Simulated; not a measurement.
## λ, α²F and ρ(T) of TlBi2 (P6/mmm)

Question: is the lattice of TlBi2 (P6/mmm) stable, and if so, what are its coupling constant and resistivity?

Calculated with an electronic-structure code; DFT PBEsol, scalar-relativistic, plane waves, PAW.

**Measured values to reproduce.**

For TlBi2 (polycrystal, superconductivity suppressed by 2 T field), “Superconductivity in TlBi2 with a large Kadowaki-Woods ratio” (2022, arxiv:2204.04863) gives, by relaxation calorimetry: Sommerfeld coefficient γ (normal-state electronic specific heat coefficient, at 2 T, fit below …) 8.63 mJ/(mol K²).

Most raw output is cut from this account.

**1. The starting structure**

The structure is hexagonal, space group P6/mmm (No. 191). The conventional cell has a = 5.709 Å, b = 5.709 Å, c = 3.394 Å, α = 90.00°, β = 90.00°, γ = 120.00°. Tl has 2 Tl at 3.39 Å and 12 Bi at 3.71 Å nearest. Bi has 5 Bi at 3.30 to 3.39 Å and 6 Tl at 3.71 Å nearest. Farther neighbours are not listed.

**2. Relaxing cell and atoms**

Lattice constant and positions set the bands and the force constants, so the cell is relaxed first.

Input file input.yaml:

```yaml
crystal:
  lattice:
    - [5.7086645028, 0.0, 0.0]
    - [-2.8543322514, 4.9438484811, 0.0]
    - [0.0, 0.0, 3.39375558]
  atoms:
    - { symbol: Tl, position: [0.0, 0.0, 0.0] }
    - { symbol: Bi, position: [0.66666667, 0.33333333, 0.5] }
    - { symbol: Bi, position: [0.33333333, 0.66666667, 0.5] }
kpoints:
  mp_grid: { grid: [6, 6, 8] }
hamiltonian:
  xc: pbesol
scf:
  occupations: { method: gaussian, width: 0.1 }
output:
  forces: true
  stress: true
  eigenvalues: true
  write_density: true
  write_potential: true
  elf: true
  volumetric_format: npy
relax:
  adjacent_minimum: "off"
  f_tol: 0.005
  max_steps: 80
  cell: { stress_tol: 0.05 }
```

Started as:

```
dft run input.yaml --threads 8 --pin off --max-ram 16384MiB --backend cpu --events-out ev --progress --plain --runs-dir out
```

It took 3.5 s on 8 threads of Arm Neoverse V2, shared host; peak memory 0.51 GiB.

Relaxation path:

```
step  energy less that of the first step (eV)  largest force component (eV/Å)  pressure (GPa)  volume (Å³)
   1                                   0.0000                          0.0000           -1.90        95.78
   2                                  -0.0258                          0.0000            0.30        91.06
   3                                  -0.0265                          0.0000           -0.03        91.68
   4                                  -0.0265                          0.0000           -0.01        91.63
  5*                                  -0.0257                          0.0000           -0.01        91.63
```

Relaxation steps marked * repeat the geometry before them on a plane-wave basis chosen anew for their cell, so energy and pressure can jump there.

Forces are held to the 24 operations that the run works with; a distortion that breaks them can't arise in this run.

```
conventional cell, symmetrised  before  after  change
                         a (Å)   5.709  5.622  -1.5 %
                         b (Å)   5.709  5.622  -1.5 %
                         c (Å)   3.394  3.348  -1.4 %
              volume (Å³/atom)   31.93  30.54  -4.3 %
```

Final coordinates:

```
Tl Bi
1.0
     5.62196    0.00000    0.00000
    -2.81098    4.86876    0.00000
     0.00000    0.00000    3.34770
Tl Bi
1 2
Direct
  0.00000 0.00000 0.00000
  0.66667 0.33333 0.50000
  0.33333 0.66667 0.50000
```

Numbers from this step:

```
pressure          : -0.006827 GPa
volume per atom   : 30.54 Å³
metallic on mesh  : yes
gap on the k-mesh : 0 eV
```

Valence density in the ab plane at fractional z = 0.500, with atoms of Bi within 0.2 Å of it. It is the smooth field of the valence electrons, not physical close to the nuclei.

Values in e/Å³, 16 rows by 16 columns, each cell a mean:
```
0.1 0.1 0.1 0.1 0.1 0.1 0.2 0.2 0.2 0.2 0.1 0.1 0.1 0.1 0.1 0.1
0.1 0.1 0.1 0.1 0.2 0.3 0.5 0.5 0.4 0.3 0.1 0.1 0.1 0.1 0.1 0.1
0.1 0.1 0.1 0.2 0.5 1.2 1.9 1.6 0.8 0.3 0.2 0.1 0.1 0.1 0.1 0.1
0.1 0.1 0.2 0.5 1.7 4.0 4.8 3.4 1.2 0.4 0.1 0.1 0.1 0.1 0.1 0.1
0.1 0.1 0.4 1.5 4.4 6.9 6.5 3.7 1.1 0.3 0.1 0.1 0.1 0.1 0.1 0.1
0.1 0.2 0.7 2.9 6.0 7.3 5.4 2.2 0.6 0.2 0.1 0.1 0.1 0.2 0.1 0.1
0.2 0.3 0.9 2.9 4.9 4.7 2.5 0.8 0.3 0.2 0.2 0.3 0.4 0.3 0.3 0.2
0.2 0.3 0.7 1.6 2.2 1.6 0.7 0.3 0.2 0.3 0.6 1.1 1.2 0.8 0.4 0.2
0.2 0.3 0.4 0.6 0.6 0.4 0.2 0.2 0.3 0.8 2.2 3.7 3.4 1.6 0.5 0.2
0.1 0.2 0.2 0.2 0.2 0.2 0.2 0.2 0.7 2.5 5.4 6.5 4.8 1.9 0.5 0.2
0.1 0.1 0.1 0.1 0.1 0.1 0.2 0.4 1.6 4.7 7.3 6.9 4.0 1.2 0.3 0.1
0.1 0.1 0.1 0.1 0.1 0.1 0.2 0.6 2.2 4.9 6.0 4.4 1.7 0.5 0.2 0.1
0.1 0.1 0.1 0.1 0.1 0.1 0.2 0.6 1.6 2.9 2.9 1.5 0.5 0.2 0.1 0.1
0.1 0.1 0.1 0.1 0.1 0.1 0.2 0.4 0.7 0.9 0.7 0.4 0.2 0.1 0.1 0.1
0.1 0.1 0.1 0.1 0.1 0.1 0.2 0.3 0.3 0.3 0.2 0.1 0.1 0.1 0.1 0.1
0.1 0.1 0.1 0.1 0.1 0.1 0.1 0.2 0.2 0.2 0.1 0.1 0.1 0.1 0.1 0.1
```
Columns run along a (5.6 Å), rows up along b (5.6 Å). Atoms in or near the plane, at fractional coordinates: Bi at (0.67, 0.33), Bi at (0.33, 0.67).

Electrostatic potential energy in the ab plane at fractional z = 0.500, with atoms of Bi within 0.2 Å of it. With pseudopotentials it is smooth inside the atoms' cores, unlike the true potential.

Ten even steps from '_' (-83 eV) to '@' (14 eV), each cell a mean:
```
@@@@@@@@@@@@@@@@@@@@@@@@@@@@@@@@
@@@@@@@@@@@@%%%%%%@@@@@@@@@@@@@@
@@@@@@@@%%##++**##@@@@@@@@@@@@@@
@@@@@@%%**::..--**@@@@@@@@@@@@@@
@@@@@@**..____::##@@@@@@@@@@@@@@
@@@@%%==______++%%@@@@@@@@@@@@@@
@@@@##--....==##@@@@@@@@@@@@@@@@
@@@@%%**++**%%@@@@@@%%##**##%%@@
@@@@%%%%%%%%@@@@@@##++::--**%%@@
@@@@@@@@@@@@@@@@%%==____..++%%@@
@@@@@@@@@@@@@@%%**..____::##@@@@
@@@@@@@@@@@@@@%%++..__..**%%@@@@
@@@@@@@@@@@@@@%%**--==**%%@@@@@@
@@@@@@@@@@@@@@%%%%##%%@@@@@@@@@@
@@@@@@@@@@@@@@@@@@@@@@@@@@@@@@@@
@@@@@@@@@@@@@@@@@@@@@@@@@@@@@@@@
```
Columns run along a (5.6 Å; values clipped at the 3rd and 97th percentile), rows up along b (5.6 Å). Atoms in or near the plane, at fractional coordinates: Bi at (0.67, 0.33), Bi at (0.33, 0.67).

ELF in the ab plane at fractional z = 0.500, with atoms of Bi within 0.2 Å of it. It is the smooth field of the valence electrons, not physical close to the nuclei.

Values, 16 rows by 16 columns, each cell a mean:
```
0.16 0.15 0.14 0.15 0.21 0.32 0.38 0.39 0.39 0.37 0.29 0.19 0.14 0.14 0.15 0.17
0.15 0.14 0.15 0.22 0.34 0.40 0.41 0.41 0.41 0.40 0.32 0.19 0.14 0.14 0.15 0.15
0.13 0.15 0.22 0.35 0.42 0.43 0.40 0.42 0.44 0.41 0.33 0.19 0.14 0.13 0.14 0.14
0.15 0.22 0.34 0.42 0.41 0.26 0.19 0.31 0.44 0.41 0.32 0.19 0.14 0.14 0.14 0.14
0.22 0.33 0.41 0.42 0.23 0.14 0.10 0.28 0.43 0.40 0.30 0.21 0.19 0.19 0.19 0.19
0.31 0.39 0.42 0.34 0.11 0.17 0.16 0.38 0.42 0.37 0.30 0.30 0.32 0.33 0.32 0.29
0.36 0.40 0.43 0.34 0.18 0.21 0.37 0.42 0.40 0.36 0.37 0.40 0.41 0.41 0.40 0.37
0.38 0.40 0.43 0.43 0.39 0.42 0.42 0.40 0.39 0.40 0.42 0.43 0.44 0.44 0.41 0.39
0.37 0.40 0.41 0.43 0.43 0.41 0.39 0.38 0.40 0.42 0.38 0.28 0.31 0.42 0.41 0.39
0.32 0.35 0.37 0.38 0.37 0.34 0.34 0.39 0.42 0.37 0.16 0.10 0.19 0.40 0.41 0.38
0.24 0.24 0.24 0.24 0.24 0.26 0.34 0.41 0.42 0.21 0.17 0.14 0.26 0.43 0.40 0.32
0.16 0.15 0.15 0.15 0.17 0.24 0.37 0.43 0.39 0.18 0.11 0.23 0.41 0.42 0.34 0.21
0.13 0.13 0.13 0.13 0.15 0.24 0.38 0.43 0.43 0.34 0.34 0.42 0.42 0.35 0.22 0.15
0.14 0.15 0.14 0.13 0.15 0.24 0.37 0.41 0.43 0.43 0.42 0.41 0.34 0.22 0.15 0.14
0.16 0.16 0.15 0.13 0.15 0.24 0.35 0.40 0.40 0.40 0.39 0.33 0.22 0.15 0.14 0.15
0.17 0.16 0.14 0.13 0.16 0.24 0.32 0.37 0.38 0.36 0.31 0.22 0.15 0.13 0.15 0.16
```
Columns run along a (5.6 Å), rows up along b (5.6 Å). Atoms in or near the plane, at fractional coordinates: Bi at (0.67, 0.33), Bi at (0.33, 0.67).

The largest force is now zero by symmetry and the largest stress component 0.016 GPa.

**3. Relaxing tightly for phonons**

No force is left; the cell is relaxed once more with another smearing and tight thresholds.

input.yaml, the sections that differ from step 2:

```yaml
crystal:
  lattice:
    - [5.6219571064, 0.0, 0.0]
    - [-2.8109785532, 4.8687576732, 0.0]
    - [0.0, 0.0, 3.3476980773]
  atoms:
    - { symbol: Tl, position: [0.0, 0.0, 0.0] }
    - { symbol: Bi, position: [0.6666666667, 0.3333333333, 0.5] }
    - { symbol: Bi, position: [0.3333333333, 0.6666666667, 0.5] }
scf:
  occupations: { method: methfessel_paxton, width: 0.2 }
relax:
  adjacent_minimum: "off"
  f_tol: 0.001
  max_steps: 60
  cell: { stress_tol: 0.01 }
# kpoints, hamiltonian, output: as in step 2
```

It took 2.6 s on 8 threads; peak memory 0.51 GiB; 17 s of CPU time.

Little changed from the start: no atom moved by 0.005 Å and no cell edge by 0.1 %.

This step gave:

```yaml
pressure: 7.87e-4 GPa
volume_per_atom: 30.56 Å³
```

Valence density in the ab plane at fractional z = 0.500, with atoms of Bi within 0.2 Å of it. It is the smooth field of the valence electrons, not physical close to the nuclei.

Values in e/Å³, 15 rows by 16 columns, each cell a mean:
```
0.1 0.1 0.1 0.1 0.1 0.1 0.2 0.3 0.2 0.2 0.1 0.1 0.1 0.1 0.1 0.1
0.1 0.1 0.1 0.1 0.2 0.3 0.5 0.6 0.4 0.3 0.1 0.1 0.1 0.1 0.1 0.1
0.1 0.1 0.1 0.2 0.5 1.5 2.3 1.9 0.9 0.4 0.2 0.1 0.1 0.1 0.1 0.1
0.1 0.1 0.2 0.7 2.3 4.8 5.4 3.6 1.2 0.4 0.1 0.1 0.1 0.1 0.1 0.1
0.1 0.2 0.5 1.9 5.1 7.4 6.4 3.3 0.9 0.3 0.1 0.1 0.1 0.1 0.1 0.1
0.2 0.3 0.8 3.1 5.9 6.6 4.4 1.6 0.4 0.2 0.1 0.2 0.2 0.2 0.2 0.1
0.2 0.3 0.9 2.5 3.8 3.2 1.5 0.5 0.2 0.2 0.3 0.5 0.6 0.5 0.3 0.2
0.2 0.3 0.6 1.0 1.2 0.8 0.4 0.2 0.2 0.4 1.1 2.2 2.2 1.2 0.5 0.3
0.2 0.2 0.3 0.3 0.3 0.2 0.2 0.2 0.5 1.6 4.0 5.5 4.4 1.9 0.5 0.2
0.1 0.1 0.1 0.1 0.1 0.1 0.2 0.3 1.2 4.0 6.9 7.1 4.5 1.5 0.4 0.2
0.1 0.1 0.1 0.1 0.1 0.1 0.2 0.5 2.1 5.1 6.7 5.4 2.4 0.6 0.2 0.1
0.1 0.1 0.1 0.1 0.1 0.1 0.2 0.6 1.9 3.6 3.7 2.1 0.7 0.2 0.1 0.1
0.1 0.1 0.1 0.1 0.1 0.1 0.2 0.4 0.8 1.1 0.9 0.4 0.2 0.1 0.1 0.1
0.1 0.1 0.1 0.1 0.1 0.1 0.2 0.3 0.3 0.3 0.3 0.2 0.1 0.1 0.1 0.1
0.1 0.1 0.1 0.1 0.1 0.1 0.1 0.2 0.2 0.2 0.1 0.1 0.1 0.1 0.1 0.1
```
Columns run along a (5.6 Å), rows up along b (5.6 Å). Atoms in or near the plane, at fractional coordinates: Bi at (0.67, 0.33), Bi at (0.33, 0.67).

Electrostatic potential energy in the ab plane at fractional z = 0.500, with atoms of Bi within 0.2 Å of it. With pseudopotentials it is smooth inside the atoms' cores, unlike the true potential.

Values in eV, 15 rows by 16 columns, each cell a mean:
```
 12  13  13  13  13  12  10   9   9  10  12  13  14  13  12  12
 13  13  13  12  10   5   0  -2   2   7  11  13  13  13  13  12
 13  13  12   8  -1 -21 -36 -30 -10   4  11  13  14  13  13  13
 14  13   9  -4 -36 -70 -77 -56 -17   4  11  13  14  13  13  14
 13  10   1 -29 -73 -83 -82 -51  -9   8  12  13  13  13  13  13
 12   7  -8 -48 -81 -82 -65 -23   3  10  12  11   9   9  10  12
 10   6  -9 -38 -59 -50 -21   1   9  10   7   1  -3   0   6  10
 10   7  -1 -12 -15  -6   4   9   9   3 -14 -33 -34 -17   1   9
 11  10   7   5   6   9  11  10   2 -23 -60 -77 -67 -29   0   9
 13  12  11  11  12  12  11   6 -15 -60 -83 -83 -66 -21   4  11
 13  13  13  13  13  13  10  -1 -32 -75 -83 -75 -37  -3   9  13
 14  13  13  14  14  12   8  -3 -28 -56 -57 -31  -4   8  12  13
 13  13  13  13  13  12   9   2  -8 -15 -10   2   9  12  13  13
 12  12  13  13  13  13  11   8   5   5   8  11  13  13  13  13
 12  12  13  13  14  13  12  11  10  11  12  13  14  13  13  12
```
Columns run along a (5.6 Å; values clipped at the 3rd and 97th percentile), rows up along b (5.6 Å). Atoms in or near the plane, at fractional coordinates: Bi at (0.67, 0.33), Bi at (0.33, 0.67).

ELF in the ab plane at fractional z = 0.500, with atoms of Bi within 0.2 Å of it. It is the smooth field of the valence electrons, not physical close to the nuclei.

Ten even steps from '_' (0.11) to '@' (0.44), each cell a mean:
```
....__..--**%%%%%%##++::____....
..__..--##%%@@@@@@%%**::____....
__..--##@@@@%%@@@@@@**::________
..==##@@%%::..++@@@@**::..______
==##@@%%..::__**@@%%++----------
**%%@@**____--%%@@##**########**
%%%%@@%%==**@@@@%%%%%%@@@@@@%%%%
%%%%@@@@@@@@%%%%%%@@@@%%%%@@@@%%
##%%%%%%%%%%##%%@@%%==..--%%@@%%
==++++++++++**%%@@==..__--@@%%##
::......::--##@@%%..__..##@@##==
________..--%%@@@@++++%%@@##==..
__..____..==%%@@@@@@@@@@##==..__
......__..--##%%%%%%%%**--..__..
......__..--**##%%##**--..__....
```
Columns run along a (5.6 Å), rows up along b (5.6 Å). Atoms in or near the plane, at fractional coordinates: Bi at (0.67, 0.33), Bi at (0.33, 0.67).

The largest force is now zero by symmetry and the largest stress component 9.7e-4 GPa, small enough for phonons.

**4. Phonons: q 2×2×2, k 4×4×6**

Couplings are defined for a stable lattice alone, so phonons come first.

Input file input.yaml:

```yaml
crystal:
  lattice:
    - [5.6256862441, 0.0, 0.0]
    - [-2.8128431221, 4.8719872011, 0.0]
    - [0.0, 0.0, 3.3445835489]
  atoms:
    - { symbol: Tl, position: [0.0, 0.0, 0.0] }
    - { symbol: Bi, position: [0.6666666667, 0.3333333333, 0.5] }
    - { symbol: Bi, position: [0.3333333333, 0.6666666667, 0.5] }
kpoints:
  mp_grid: { grid: [4, 4, 6] }
hamiltonian:
  xc: pbesol
scf:
  occupations: { method: methfessel_paxton, width: 0.2 }
output:
  eigenvalues: true
phonons:
  method: dfpt
  qmesh: [2, 2, 2]
  temperatures: { t_max: 1000, t_step: 50 }
  qpath:
    path:
      - [[0.0, 0.0, 0.0], [0.5, 0.0, 0.0], [0.33333333, 0.33333333, 0.0], [0.0, 0.0, 0.0], [0.0, 0.0, 0.5], [0.5, 0.0, 0.5], [0.33333333, 0.33333333, 0.5], [0.0, 0.0, 0.5]]
      - [[0.5, 0.0, 0.5], [0.5, 0.0, 0.0]]
      - [[0.33333333, 0.33333333, 0.5], [0.33333333, 0.33333333, 0.0]]
    npoints: 10
```

It took 18 s on 8 threads; peak memory 0.72 GiB.

This step gave:

```
share of imaginary modes in the plain interpolation between solved wavevectors : 0.0797
highest frequency, solved or plainly interpolated                              : 80.94 cm⁻¹
```

Solved on the 2×2×2 mesh alone; all other wavevectors are interpolated. The phonon branches at the labelled points (cm⁻¹):

```
    point  branch 1  branch 2  branch 3  branch 4  branch 5  branch 6  branch 7  branch 8  branch 9
        Γ         0         0         0        23        23        28        34        36        36
  halfway       -35       -16        14        28        30        33        39        45        53
        M       -52        17        22        27        32        36        45        51        67
  halfway       -45        -4        22        28        30        31        48        52        66
        K       -31       -10       -10        23        29        29        52        52        65
  halfway       -30       -29        16        28        32        33        42        48        54
        Γ         0         0         0        23        23        28        34        36        36
  halfway        24        24        34        34        48        52        57        63        63
        A        31        31        45        45        58        74        74        81        81
  halfway        28        32        36        41        60        69        70        74        75
        L        23        27        34        45        59        63        64        67        69
  halfway        25        32        33        47        56        62        63        64        71
        H        29        29        40        51        51        53        63        63        71
  halfway        28        32        36        40        61        68        69        71        74
        A        31        31        45        45        58        74        74        81        81
jump to L        23        27        34        45        59        63        64        67        69
  halfway       -30        23        35        44        45        51        57        57        62
        M       -52        17        22        27        32        36        45        51        67
jump to H        29        29        40        51        51        53        63        63        71
  halfway        18        18        18        46        47        47        54        54        65
        K       -31       -10       -10        23        29        29        52        52        65
```

Lowest modes at the softest wavevector of the mesh. The modes at q = (0.000, 0.500, 0.000) (shares of kinetic energy by element, %) (negative means imaginary):

```
mode  frequency (cm⁻¹)  Tl %  Bi %
   1             -52.1    38    62
   2              17.2     0   100
   3              21.6    89    11
   4              27.4     0   100
   5              31.6    11    89
   6              36.1   100     0
```

Displacements in mode 1 (-52.1 cm⁻¹), the largest set to 1, in the home cell:
```
Tl1  0.00  1.00  0.00
Bi2  0.00 -0.90  0.00
Bi3  0.00  0.90  0.00
```

Displacements in mode 6 (36.1 cm⁻¹), the largest set to 1, in the home cell:
```
Tl1  1.00  0.00  0.00
Bi2  0.03  0.00  0.00
Bi3 -0.03  0.00  0.00
```

Among the solved wavevectors the lowest mode, translations apart, is -52.1 cm⁻¹, imaginary.

**5. Phonons: q 3×3×2, k 6×6×6**

An imaginary mode on so few k-points may come from the sampling, so the phonons are repeated with another q and k mesh.

input.yaml, as its differences from that of step 4:

```diff
@@ -10,3 +10,3 @@
 kpoints:
-  mp_grid: { grid: [4, 4, 6] }
+  mp_grid: { grid: [6, 6, 6] }
 hamiltonian:
@@ -19,3 +19,3 @@
   method: dfpt
-  qmesh: [2, 2, 2]
+  qmesh: [3, 3, 2]
   temperatures: { t_max: 1000, t_step: 50 }
```

Elapsed: 54 s, on 8 threads; peak memory 0.99 GiB; 6.7 min of CPU time.

Numbers from this step:

- zero point energy: 0.02795 eV/cell
- share of imaginary modes in the plain interpolation between solved wavevectors: 0
- highest frequency, solved or plainly interpolated: 95.9 cm⁻¹
- Debye temperature (second moment): 99 K

Solved on the 3×3×2 mesh alone; all other wavevectors are interpolated. The phonon branches at the labelled points (cm⁻¹):

```
    point  branch 1  branch 2  branch 3  branch 4  branch 5  branch 6  branch 7  branch 8  branch 9
        Γ         0         0         0        25        35        58        58        96        96
  halfway        14        16        28        36        37        50        50        76        77
        M        24        26        30        35        36        40        54        67        70
  halfway        26        27        31        34        37        40        59        66        78
        K        27        30        33        33        38        38        66        66        83
  halfway        17        18        29        36        42        48        50        72        76
        Γ         0         0         0        25        35        58        58        96        96
  halfway        21        21        44        47        52        52        56        86        86
        A        39        39        40        40        56        66        72        76        76
  halfway        36        37        39        46        52        63        71        76        79
        L        28        32        40        51        59        61        63        79        84
  halfway        30        33        38        55        60        62        65        76        84
        H        30        35        35        60        60        60        71        71        85
  halfway        35        37        38        48        52        62        71        75        81
        A        39        39        40        40        56        66        72        76        76
jump to L        28        32        40        51        59        61        63        79        84
  halfway        26        30        41        43        50        50        59        73        75
        M        24        26        30        35        36        40        54        67        70
jump to H        30        35        35        60        60        60        71        71        85
  halfway        30        34        34        50        50        52        68        68        81
        K        27        30        33        33        38        38        66        66        83
```

Lowest modes at the softest wavevector of the mesh. Modes at q = (0.000, -0.333, 0.000), with each element's share of the kinetic energy:

```
mode  frequency (cm⁻¹)  Tl %  Bi %
   1              19.5    16    84
   2              20.8    50    50
   3              30.1     4    96
   4              35.9    46    54
   5              41.1    93     7
   6              45.3    78    22
```

Displacements in mode 1 (19.5 cm⁻¹), the largest set to 1, in the home cell (x, y, z of the real part, then of the imaginary part):
```
Tl1  0.36  0.00  0.00  0.51  0.00  0.00
Bi2  1.00  0.00  0.00  0.02  0.00  0.00
Bi3  0.98  0.00  0.00 -0.21  0.00  0.00
```

Displacements in mode 6 (45.3 cm⁻¹), the largest set to 1, in the home cell (x, y, z of the real part, then of the imaginary part):
```
Tl1  1.00  0.00  0.00  0.07  0.00  0.00
Bi2 -0.04  0.00  0.00  0.37  0.00  0.00
Bi3 -0.33  0.00  0.00  0.17  0.00  0.00
```

Among the solved wavevectors the lowest mode, translations apart, is 19.5 cm⁻¹, so these are real on this k mesh. This mesh lacks the wavevector at which the coarser one was unstable.

[end of part 1 of 3]

[Logs are printed without paths, hosts, clocks, repeated set-up lines and the standing remarks that a program may print on its own settings, such as how far it seeks lower states.]

[Hosts, paths, dates, database ids (printed as entryN), source tags and the programs' standing remarks are cut or masked in the printed files.]
